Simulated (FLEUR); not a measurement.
# Magnetic state of GdO from several starts, part 2 of 3

Does GdO prefer parallel or opposed moments?

FLEUR MaX-R8.1; PBE with U = 6 eV on Gd f; all-electron FLAPW, Dirac cores, scalar-relativistic bands.

So far, largest spin moment in the muffin-tin sphere (μB): step 2 (order 1, typed as ferro +) 7.32.

**3. Order 2, typed as antiferro q=(0,0,1/2) +-**

An opposed order shows whether neighbours prefer unlike signs.

The cell is doubled to 4 atoms to hold this order. The mesh is halved along the doubled vector, so that both cells sample the same points. The k list default-1 (kpts.xml, not shown) is a Γ-centred 8×8×4 mesh.

inp.xml reads:

```
<?xml version="1.0" encoding="UTF-8" standalone="no"?>
<fleurInput fleurInputVersion="0.39">
   <comment>
      GdO
   </comment>
   <calculationSetup>
      <cutoffs Kmax="3.85" Gmax="11.6" GmaxXC="11.6" numbands="0"/>
      <scfLoop itmax="130" minDistance="0.0001" maxIterBroyd="15" imix="Anderson" alpha="0.05" precondParam="0.0" spinf="2.0" sdNocoIR="T"/>
      <coreElectrons ctail="T" frcor="F" kcrel="0" coretail_lmax="0"/>
      <xcFunctional name="pbe" relativisticCorrections="F"/>
      <magnetism jspins="2"/>
      <soc l_soc="F" theta="0.0" phi="0.0" spav="F"/>
      <expertModes spex="0" secvar="F"/>
      <geometryOptimization l_f="F" forcealpha="1.0" forcemix="BFGS" epsdisp="0.00001" epsforce="0.00001"/>
      <ldaU l_linMix="F" mixParam="0.05" spinf="1.0"/>
   </calculationSetup>
   <cell>
      <bzIntegration valenceElectrons="48.0" mode="hist" fermiSmearingEnergy="0.00110248">
         <kPointListSelection listName="default-1"/>
         <xi:include xmlns:xi="http://www.w3.org/2001/XInclude" href="kpts.xml"> </xi:include>
      </bzIntegration>
      <xi:include xmlns:xi="http://www.w3.org/2001/XInclude" href="sym.xml"> </xi:include>
      <bulkLattice scale="1.0">
         <bravaisMatrix>
            <row-1>    0.0000000000000000     5.1022605364200002     5.1022605364200002</row-1>
            <row-2>    5.1022605364200002     0.0000000000000000     5.1022605364200002</row-2>
            <row-3>   10.2045210728400004    10.2045210728400004     0.0000000000000000</row-3>
         </bravaisMatrix>
      </bulkLattice>
   </cell>
   <atomSpecies>
      <species name="Gadolinium7.000" element="Gd" atomicNumber="64">
         <mtSphere radius="2.75" gridPoints="909" logIncrement="0.015"/>
         <atomicCutoffs lmax="10" lnonsphr="8"/>
         <electronConfig flipSpins="F">
            <coreConfig>(1s1/2) (2s1/2) (2p1/2) (2p3/2) (3s1/2) (3p1/2) (3p3/2) (4s1/2) (3d3/2) (3d5/2) (4p1/2) (4p3/2) (4d3/2) (4d5/2)</coreConfig>
            <valenceConfig>(5s1/2) (5p1/2) (5p3/2) (6s1/2) (4f5/2) (4f7/2) (5d3/2) (5d5/2)</valenceConfig>
            <stateOccupation state="(4f5/2)" spinUp="2.5" spinDown="0.5"/>
            <stateOccupation state="(4f7/2)" spinUp="4.0" spinDown="0.0"/>
            <stateOccupation state="(5d3/2)" spinUp="0.4" spinDown="0.0"/>
            <stateOccupation state="(5d5/2)" spinUp="0.6" spinDown="0.0"/>
         </electronConfig>
         <energyParameters s="6" p="6" d="5" f="4"/>
         <ldaU l="3" U="6.0" J="0.0" l_amf="F"/>
         <lo type="SCLO" l="0" n="5" eDeriv="0"/>
         <lo type="SCLO" l="1" n="5" eDeriv="0"/>
      </species>
      <species name="Gadolinium-7.000" element="Gd" atomicNumber="64">
         <mtSphere radius="2.75" gridPoints="909" logIncrement="0.015"/>
         <atomicCutoffs lmax="10" lnonsphr="8"/>
         <electronConfig flipSpins="F">
            <coreConfig>(1s1/2) (2s1/2) (2p1/2) (2p3/2) (3s1/2) (3p1/2) (3p3/2) (4s1/2) (3d3/2) (3d5/2) (4p1/2) (4p3/2) (4d3/2) (4d5/2)</coreConfig>
            <valenceConfig>(5s1/2) (5p1/2) (5p3/2) (6s1/2) (4f5/2) (4f7/2) (5d3/2) (5d5/2)</valenceConfig>
            <stateOccupation state="(4f5/2)" spinUp="0.5" spinDown="2.5"/>
            <stateOccupation state="(4f7/2)" spinUp="0.0" spinDown="4.0"/>
            <stateOccupation state="(5d3/2)" spinUp="0.0" spinDown="0.4"/>
            <stateOccupation state="(5d5/2)" spinUp="0.0" spinDown="0.6"/>
         </electronConfig>
         <energyParameters s="6" p="6" d="5" f="4"/>
         <ldaU l="3" U="6.0" J="0.0" l_amf="F"/>
         <lo type="SCLO" l="0" n="5" eDeriv="0"/>
         <lo type="SCLO" l="1" n="5" eDeriv="0"/>
      </species>
      <species name="Oxygen (O)" element="O" atomicNumber="8">
         <mtSphere radius="1.56" gridPoints="517" logIncrement="0.021"/>
         <atomicCutoffs lmax="6" lnonsphr="4"/>
         <electronConfig flipSpins="F">
            <coreConfig>(1s1/2)</coreConfig>
            <valenceConfig>(2s1/2) (2p1/2) (2p3/2)</valenceConfig>
            <stateOccupation state="(2p1/2)" spinUp="0.666667" spinDown="0.666667"/>
            <stateOccupation state="(2p3/2)" spinUp="1.333333" spinDown="1.333333"/>
         </electronConfig>
         <energyParameters s="2" p="2" d="3" f="4"/>
      </species>
   </atomSpecies>
   <atomGroups>
      <atomGroup species="Gadolinium7.000">
         <relPos label="                   1">.0000000000 .0000000000 .0000000000</relPos>
         <force calculate="T" relaxXYZ="TTT"/>
      </atomGroup>
      <atomGroup species="Gadolinium-7.000">
         <relPos label="                   2">.0000000000 .0000000000 1.000/2.000</relPos>
         <force calculate="T" relaxXYZ="TTT"/>
      </atomGroup>
      <atomGroup species="Oxygen (O)">
         <relPos label="                   3">1.000/4.000 1.000/4.000 1.000/8.000</relPos>
         <force calculate="T" relaxXYZ="TTT"/>
      </atomGroup>
      <atomGroup species="Oxygen (O)">
         <relPos label="                   4">1.000/4.000 1.000/4.000 -3.000/8.000</relPos>
         <force calculate="T" relaxXYZ="TTT"/>
      </atomGroup>
   </atomGroups>
   <output dos="F" band="F" slice="F">
      <bandDOS minEnergy="-.5*Htr" maxEnergy="0.5*Htr" sigma="0.015" storeEVData="T"/>
      <plotting iplot="0" polar="F">
         <plot TwoD="T" vec1="  1.0  0.0  0.0" vec2="  0.0  1.0  0.0" vec3="  0.0  0.0  1.0" zero="  0.0  0.0  0.0" file="plot"/>
      </plotting>
      <moessbauerParams electricFieldGradient="F" isomerShift="F" coreHyperfine="F" valenceHyperfine="F"/>
   </output>
</fleurInput>
```

crystal.txt reads:

```
GdO
&input film=F cartesian=F /
0.00000000000  2.70000000000  2.70000000000
2.70000000000  0.00000000000  2.70000000000
5.40000000000  5.40000000000  0.00000000000
1.8897261246
1.0 1.0 1.0

4
64 0.00000000000  0.00000000000  0.00000000000 : 7.000
64 0.00000000000  0.00000000000  0.50000000000 : -7.000
8 0.25000000000  0.25000000000  0.12500000000
8 0.25000000000  0.25000000000  0.62500000000

&kpt div1=8 div2=8 div3=4 gamma=T /
```

Started as:

```
$ OMP_NUM_THREADS=1 inpgen -f crystal.txt > inpgen.log  # inp.xml is then edited as shown
$ OMP_NUM_THREADS=1 mpirun -n 4 fleur_MPI > fleur.log
```

The log of the run:

```text
[banner, memory and clock lines left out]
Welcome to FLEUR        (www.flapw.de)
      MaX-Release 8.1          (www.max-centre.eu)

 ========== k-point set info ==========
 Selected k-point list: default-1
 k-point list type: mesh
 0 x 0 x 0
 Number of k points: 80

 ------------Calculation Setup---------------------------
 Number of PE/node        :            4
 Number of OMP-threads    :            1
 k-points in parallel     :            4
 pe's per k-point         :            1
 No of k-point loops      :           20
 Eigenvalue solver        :       lapack
 Number of basis functions:          551
 Approximate size of matrices (H+S) per k-point:         0.009 GB
 Iteration:     1   Distance:      25.43805267 me/bohr^3
 Iteration:     2   Distance:      24.33210178 me/bohr^3
 Iteration:     3   Distance:      16.99460767 me/bohr^3
 Iteration:     4   Distance:      14.99816243 me/bohr^3
 Iteration:     5   Distance:       2.13250297 me/bohr^3
 Iteration:     6   Distance:       0.98053502 me/bohr^3
 Iteration:     7   Distance:       0.77349260 me/bohr^3
 Iteration:     8   Distance:       0.36928133 me/bohr^3
 Iteration:     9   Distance:       0.24130400 me/bohr^3
 Iteration:    10   Distance:       0.13859349 me/bohr^3
 Iteration:    11   Distance:       0.03866392 me/bohr^3
 Iteration:    12   Distance:       0.01659874 me/bohr^3
 Iteration:    13   Distance:       0.01731128 me/bohr^3
 Iteration:    14   Distance:       0.00269023 me/bohr^3
 Iteration:    15   Distance:       0.00249362 me/bohr^3
 Iteration:    16   Distance:       0.00233283 me/bohr^3
 Iteration:    17   Distance:       0.00143124 me/bohr^3
 Iteration:    18   Distance:       0.00069530 me/bohr^3
 Iteration:    19   Distance:       0.00012961 me/bohr^3
 Iteration:    20   Distance:       0.00011405 me/bohr^3
 Iteration:    21   Distance:       0.00006872 me/bohr^3

 ********************************************************************
 Run finished successfully
 Stop message:
   all done
 ********************************************************************

--- out.xml (last complete iteration) ---
<iteration numberForCurrentRun="   21" overallNumber="   21">
         [... left out ...]
         <bandgap value="0.3973238335" units="eV"/>
         <sumValenceSingleParticleEnergies value="-9.9290423428" units="Htr"/>
         <FermiEnergy value="0.3369883223" units="Htr"/>
         <valenceDensity>
            <mtCharges spin="1">
               <mtCharge atomType="1" total="11.5729253" s="1.0798092" p="3.0061277" d="0.4692714" f="7.0010362"/>
               <mtCharge atomType="2" total="4.4047499" s="1.0605806" p="2.9616029" d="0.2978549" f="0.0679668"/>
               <mtCharge atomType="3" total="2.5076251" s="0.7799516" p="1.7236344" d="0.0034968" f="0.0004512"/>
               <mtCharge atomType="4" total="2.5116137" s="0.7780844" p="1.7305800" d="0.0025211" f="0.0003581"/>
            </mtCharges>
            <mtCharges spin="2">
               <mtCharge atomType="1" total="4.4047499" s="1.0605806" p="2.9616029" d="0.2978549" f="0.0679668"/>
               <mtCharge atomType="2" total="11.5729253" s="1.0798092" p="3.0061277" d="0.4692714" f="7.0010362"/>
               <mtCharge atomType="3" total="2.5116137" s="0.7780844" p="1.7305800" d="0.0025211" f="0.0003581"/>
               <mtCharge atomType="4" total="2.5076251" s="0.7799516" p="1.7236344" d="0.0034968" f="0.0004512"/>
            </mtCharges>
            <spinDependentCharge spin="1" total="24.0000000" interstitial="3.0030861" mtSpheres="20.9969139"/>
            <spinDependentCharge spin="2" total="24.0000000" interstitial="3.0030861" mtSpheres="20.9969139"/>
            <totalCharge value="48.0000000000"/>
         </valenceDensity>
         [... left out ...]
         <magneticMomentsInMTSpheres units="muBohr">
            <globalMagMoment atomType="1" vec="0.00000   0.00000   7.16818"/>
            <localMagMoment atomType="1" vec="0.00000   0.00000   7.16818"/>
            <globalMagMoment atomType="2" vec="0.00000   0.00000  -7.16818"/>
            <localMagMoment atomType="2" vec="0.00000   0.00000  -7.16818"/>
            <globalMagMoment atomType="3" vec="0.00000   0.00000  -0.00399"/>
            <localMagMoment atomType="3" vec="0.00000   0.00000  -0.00399"/>
            <globalMagMoment atomType="4" vec="0.00000   0.00000   0.00399"/>
            <localMagMoment atomType="4" vec="0.00000   0.00000   0.00399"/>
         </magneticMomentsInMTSpheres>
         [... left out ...]
         <totalEnergy value="   -22711.8376716711" units="Htr">
            <sumOfEigenvalues value="   -13962.8075131677">
               <coreElectrons value="-13952.8784708249"/>
               <valenceElectrons value="-9.9290423428"/>
            </sumOfEigenvalues>
            <densityCoulombPotentialIntegral value="-38039.2740740033"/>
            <densityEffectivePotentialIntegral value="-38715.9986875551"/>
            <chargeDenXCDenIntegral value="-517.9923980984"/>
            <FockExchangeEnergyValence value="0.0000000000"/>
            <FockExchangeEnergyCore value="0.0000000000"/>
         [... left out ...]
            <dftUCorrection value="-1.5441977014"/>
            <tkbTimesEntropy value="0.0000004265"/>
            <freeEnergy value="-22711.8376720976"/>
            <extrapolationTo0K value="-22711.8376718844"/>
         </totalEnergy>
         [... left out ...]
         <ldaUDensityMatrixConvergence>
            <distance spin="1" distance="0.000001"/>
            <distance spin="2" distance="0.000001"/>
         </ldaUDensityMatrixConvergence>
         <densityConvergence units="me/bohr^3">
            <chargeDensity spin="1" distance="0.0000416536"/>
            <chargeDensity spin="2" distance="0.0000416532"/>
            <overallChargeDensity distance="0.0000687226"/>
            <spinDensity distance="0.0000470874"/>
         </densityConvergence>
      </iteration>
```

It took 2.5 min on 4 MPI ranks of Intel Xeon Platinum 8375C at 2.90GHz (Ice Lake), shared host; peak memory 0.64 GiB.

Spin moment in the muffin-tin sphere by atom:

| atom | spin moment in the muffin-tin sphere (μB) |
| --- | --- |
| Gd1 | 7.17 |
| Gd2 | -7.17 |
| O3 | 0.00 |
| O4 | 0.00 |

This step gave:

```yaml
free_energy: -618020.5873 eV
program_s_band_gap_on_this_mesh_in_a_metal_only_a_level_spacing: 0.3973 eV
magnetization: 0 μB
final_state: antiferromagnetic
```

It lies 33.8 meV a seeded atom over the first start, and its largest moment is 7.17 μB against 7.32 μB.

**4. Order 3, typed as antiferro q=(0,1/2,1/2) +-**

An opposed order shows whether neighbours prefer unlike signs.

This order needs a doubled cell of 4 atoms. The mesh is halved along the doubled vector, so that both cells sample the same points. The k list default-1 (kpts.xml, not shown) is a Γ-centred 8×4×8 mesh.

Changes to inp.xml since step 3:

```diff
@@ -25,4 +25,4 @@
             <row-1>    0.0000000000000000     5.1022605364200002     5.1022605364200002</row-1>
-            <row-2>    5.1022605364200002     0.0000000000000000     5.1022605364200002</row-2>
-            <row-3>   10.2045210728400004    10.2045210728400004     0.0000000000000000</row-3>
+            <row-2>   10.2045210728400004     0.0000000000000000    10.2045210728400004</row-2>
+            <row-3>   10.2045210728400004     5.1022605364200002     5.1022605364200002</row-3>
          </bravaisMatrix>
@@ -81,3 +81,3 @@
       <atomGroup species="Gadolinium-7.000">
-         <relPos label="                   2">.0000000000 .0000000000 1.000/2.000</relPos>
+         <relPos label="                   2">.0000000000 1.000/2.000 .0000000000</relPos>
          <force calculate="T" relaxXYZ="TTT"/>
@@ -85,7 +85,4 @@
       <atomGroup species="Oxygen (O)">
-         <relPos label="                   3">1.000/4.000 1.000/4.000 1.000/8.000</relPos>
-         <force calculate="T" relaxXYZ="TTT"/>
-      </atomGroup>
-      <atomGroup species="Oxygen (O)">
-         <relPos label="                   4">1.000/4.000 1.000/4.000 -3.000/8.000</relPos>
+         <relPos label="                   3">1.000/4.000 .0000000000 1.000/4.000</relPos>
+         <relPos label="                   4">1.000/4.000 1.000/2.000 1.000/4.000</relPos>
          <force calculate="T" relaxXYZ="TTT"/>
```

crystal.txt reads:

```
GdO
&input film=F cartesian=F /
0.00000000000  2.70000000000  2.70000000000
5.40000000000  0.00000000000  5.40000000000
5.40000000000  2.70000000000  2.70000000000
1.8897261246
1.0 1.0 1.0

4
64 0.00000000000  0.00000000000  0.00000000000 : 7.000
64 0.00000000000  0.50000000000  0.00000000000 : -7.000
8 0.25000000000  0.00000000000  0.25000000000
8 0.25000000000  0.50000000000  0.25000000000

&kpt div1=8 div2=4 div3=8 gamma=T /
```

The log of the run:

```text
[banner, memory and clock lines left out]
Welcome to FLEUR        (www.flapw.de)
      MaX-Release 8.1          (www.max-centre.eu)

 ========== k-point set info ==========
 Selected k-point list: default-1
 k-point list type: mesh
 0 x 0 x 0
 Number of k points: 80

 [... set-up left out ...]
 Iteration:     1   Distance:      25.08007648 me/bohr^3
 Iteration:     2   Distance:      23.97575167 me/bohr^3
 Iteration:     3   Distance:      17.01613356 me/bohr^3
 Iteration:     4   Distance:      13.68001756 me/bohr^3
 Iteration:     5   Distance:       2.49116685 me/bohr^3
[...]
[... left out ...]
            <freeEnergy value="-22711.8245064579"/>
            <extrapolationTo0K value="-22711.8242965743"/>
         </totalEnergy>
         [... left out ...]
         <ldaUDensityMatrixConvergence>
            <distance spin="1" distance="0.000001"/>
            <distance spin="2" distance="0.000001"/>
         </ldaUDensityMatrixConvergence>
         <densityConvergence units="me/bohr^3">
            <chargeDensity spin="1" distance="0.0000315609"/>
            <chargeDensity spin="2" distance="0.0000315609"/>
            <overallChargeDensity distance="0.0000371239"/>
            <spinDensity distance="0.0000510508"/>
         </densityConvergence>
      </iteration>
```

Elapsed: 2.5 min, on 4 MPI ranks; peak memory 0.57 GiB.

Spin moment in the muffin-tin sphere by atom:

| atom | spin moment in the muffin-tin sphere (μB) |
| --- | --- |
| Gd1 | 7.05 |
| Gd2 | -7.05 |
| O3 | 0.00 |
| O4 | 0.00 |

Numbers from this step:

| Quantity | Value |
| --- | --- |
| free energy | -618020.2290 eV |
| program's band gap on this mesh (in a metal only a level spacing) | 0 eV |
| magnetization | 0 μB |
| final state | antiferromagnetic |

It lies 213 meV a seeded atom over the first start, and its largest moment is 7.05 μB against 7.32 μB.

**5. The states side by side**

Free energies are divided by the number of seeded atoms, so that cells of unlike size compare. Wavevectors q in the names are fractions of the primitive cell's reciprocal vectors.

Orders:

| start | final state | typed order kept | energy over the lowest (meV a seeded atom) | largest sphere moment (μB) | net moment (μB a primitive cell) | mesh matched | CPU time (s) |
| --- | --- | --- | --- | --- | --- | --- | --- |
| ferro + | ferromagnetic | yes | 0 | 7.321 | 7.941 | yes | 71.49 |
| antiferro q=(0,0,1/2) +- | antiferromagnetic | yes | 33.79 | 7.168 | 0 | yes | 610.2 |
| antiferro q=(0,1/2,1/2) +- | antiferromagnetic | yes | 212.9 | 7.053 | 0 | yes | 603.2 |

(Continued in part 3 of 3.)

[Logs and program files are shortened in this print: banners, set-up blocks, solver, clock and traceback lines can be left out without a mark of their own.]

[Logs are printed without paths, hosts, clocks, repeated set-up lines and the standing remarks that a program may print on its own settings, such as how far it seeks lower states.]

[Hosts, paths, dates, database ids (printed as entryN), source tags and the programs' standing remarks are cut or masked in the printed files.]

[Where a cell is said to come from a database of computed structures, the database is the Materials Project.]
